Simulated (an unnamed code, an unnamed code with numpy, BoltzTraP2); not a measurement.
# Strain and the band edges of VO, part 2 of 2

What does a small strain do to the gap and valleys of VO? The cell was relaxed beforehand at this level; its volume lies 4.7 % under that of the starting entry.

unnamed code; DFT PBEsol+U, scalar-relativistic, plane waves, PAW.

So far. Step 5 (Strained cell: uniform, -0.5 %): The pressure is 2.80 GPa.

## 9. Strained cell: along z, -0.5 %

The same strain reversed: the difference of the two runs gives the linear term.

The input, input.yaml:

```yaml
crystal:
  lattice:
    - [1.5732197759, 0.9082986971, 4.6877364297]
    - [-1.5732197759, 0.9082986971, 4.6877364297]
    - [0.0, -1.8165978863, 4.6877363353]
  atoms:
    - { symbol: V, position: [0.5, 0.5, 0.5], spin: -2.42 }
    - { symbol: V, position: [1.0, 0.0, 0.0], spin: 2.42 }
    - { symbol: O, position: [0.249999999, 0.249999999, 0.249999999] }
    - { symbol: O, position: [0.750000001, 0.750000001, 0.750000001] }
kpoints:
  mp_grid: { grid: [9, 9, 9] }
hamiltonian:
  xc: pbesol
  hubbard: { sites: [{ species: V, l: d, u_eff: 3.25 }] }
scf:
  occupations: { method: gaussian, width: 0.01 }
  n_extra_bands: 8
output:
  forces: true
  stress: true
  eigenvalues: true
  populations: true
  eigenstates:
    kpoints:
      - [0.0, 0.0, 0.0]
      - [-0.079017746, -0.079017746, 0.377552487]
      - [-0.079017746, 0.377552487, -0.079017746]
      - [0.377552487, -0.079017746, -0.079017746]
  write_potential: true
  volumetric_format: npy
magnetization:
  spin_polarized: true
relax:
  adjacent_minimum: "off"
  f_tol: 0.002
  max_steps: 30
```

Started as:

```console
> dft run input.yaml --threads 2 --pin off --max-ram 5120MiB --backend cpu --events-out ev --progress --plain --runs-dir out
```

Numbers of over 12 decimals in the logs are rounded to 6 here.

The program printed:

```text
[...]
Crystal: 4 atoms, lattice volume = 40.191 Å³
Basis set: ecut = 420 eV, 783 PW (Γ), FFT grids on a1−a2, a2, −a2+a3, exchange–correlation on 48×72×48 points (8 copies of the dense FFT grid, shifted against one another)
Bands: 27, of which v1, the nominal top of the filled ones, is band 19 counted from 1 (18 counted from 0)
[...]
- { symbol: O, position: [0.250000, 0.250000, 0.249999999] }
    - { symbol: O, position: [0.750000001, 0.750000001, 0.750000001] }
--- Löwdin populations: 4 sites ---
  site symbol       q [e]    m [muB]
     0      V     12.0352    -2.8334
     1      V     12.0352     2.8334
     2      O      6.8756    -0.0000
     3      O      6.8756    -0.0000
  spilling = 0.004695 (of n_electrons = 38.000000)
[key lines of the parts left out:]
SCF converged after 2 iterations
Magnetization: 0.0000 μB (19.0000 up, 19.0000 down)
Free energy (F): -6890.771898 eV
Fermi energy:    15.554681 eV
P = ⅓ Tr σ = 0.7492 GPa (7.492 kbar)
```

The job ended after 7.9 s (2 threads of AMD EPYC 9R45, shared host; peak memory 0.61 GiB; 15 s of CPU time).

From the run's Fermi level; bands 1 to 38 are filled; both spin channels merged, filled and empty levels each in order. Levels at the listed points:

```
    k1      k2      k3  band 36 (eV)  band 37 (eV)  band 38 (eV)  band 39 (eV)  band 40 (eV)  band 41 (eV)
     0       0       0        -2.466        -1.724        -1.724         1.198         1.198         1.695
-0.079  -0.079  0.3776        -1.329        -1.198        -1.198         2.076         2.076          2.76
-0.079  0.3776  -0.079        -1.329        -1.198        -1.198         2.076         2.076          2.76
0.3776  -0.079  -0.079        -1.329        -1.198        -1.198         2.076         2.076          2.76
```

## 10. Deformation potentials

Levels of different cells share no zero. Differences between bands need none; single edges are taken against a deep semicore band.

This step: DFT PBEsol+U, scalar-relativistic, plane waves, PAW (unnamed code with numpy post-processing).

This step gave:

- modulus for uniform scaling (Voigt): 180.3 GPa
- conduction volume potential: -5.588 eV, from the deepest semicore band
- valence volume potential: -0.978 eV, from the deepest semicore band
- longitudinal constants: 352.9, 352.9, 218.8 GPa, along x, y and z of the run's Cartesian frame, ions relaxed
- effective acoustic potentials: 6.13, 1.86 eV, electrons and holes, as the scattering model takes them: the volume part, with a shear part where a uniaxial potential or b and d were obtained; below cubic symmetry the r.m.s. over the strain directions that were run, each counted once
- bulk modulus: 170.4 GPa
- volume deformation potential of the gap: -4.61 eV, dE_gap/dlnV
- pressure coefficient of the gap: 34.4 meV/GPa

Central differences at +-0.005; hydro per unit volume strain; mean over a degenerate set; potential at the nuclei: smooth potential under a Gaussian of 0.2 Å, mean over atoms; neither reference gives absolute potentials. Deformation, by row:

```csv
strain,band,point,kx (Å⁻¹),ky (Å⁻¹),kz (Å⁻¹),"dE/d(strain), from the electrostatic potential at the nuclei (eV)",the same from the deepest semicore band (eV),lowest branch less the mean (eV),highest branch less the mean (eV)
hydro,conduction,Γ,0,0,0,-,-5.588,0,0
hydro,valence,"(0.08,0.08,-0.38)",0,-1.053,0.098,-,-0.978,0,0
xx,conduction,Γ,0,0,0,-,-4.729,0,0
xx,valence,"(0.08,0.08,-0.38)",0,-1.053,0.098,-,-1.341,0,0
xx,valence,"(0.08,0.08,-0.38)",-0.912,0.526,0.098,-,-2.572,0,0
zz,conduction,Γ,0,0,0,-,-7.261,0,0
zz,valence,"(0.08,0.08,-0.38)",0,-1.053,0.098,-,1.38,0,0
```

One per cent more volume, by uniform scaling, moves the gap of 2.35 eV by -46 meV.

## 11. What came out

```yaml
modulus_for_uniform_scaling_voigt: 180.3 GPa
conduction_volume_potential: -5.588 eV, from the deepest semicore band
valence_volume_potential: -0.978 eV, from the deepest semicore band
longitudinal_constants: 352.9, 352.9, 218.8 GPa, along x, y and z of the run's Cartesian frame, ions relaxed
effective_acoustic_potentials: 6.13, 1.86 eV, electrons and holes, as the scattering model takes them: the volume part, with a shear part where a uniaxial potential or b and d were obtained; below cubic symmetry the r.m.s. over the strain directions that were run, each counted once
bulk_modulus: 170.4 GPa
volume_deformation_potential_of_the_gap: -4.61 eV, dE_gap/dlnV
pressure_coefficient_of_the_gap: 34.4 meV/GPa
```

The gap changes by -4.61 eV per unit of uniform volume strain, and by 34 meV per GPa of hydrostatic pressure. Uniform shrinking of the cell opens the gap. Pressure strains the axes unevenly, so the pressure coefficient follows from the strain along each axis and is not the volume potential over the bulk modulus. Differences between bands need no reference. Shifts of a single edge depend on the reference, and the one used here is not absolute. The magnetic order is that of the starting moments and need not be the ground state. A valley off the symmetry points is so flat that its masses mean little at room temperature. Heavy hole masses rest on level differences of a few meV, which the changing plane-wave count disturbs at this cutoff; they can be off by a quarter. Below cubic symmetry pressure strains the axes unequally, so the pressure coefficient is built from the potentials along the axes and differs from −a/B.

[Launcher and loader lines and one remark on files are left out of these logs.]

[Logs are printed without paths, hosts, clocks, repeated set-up lines and the standing remarks that a program may print on its own settings, such as how far it seeks lower states.]

[Hosts, paths, dates, database ids (printed as entryN), source tags and the programs' standing remarks are cut or masked in the printed files.]
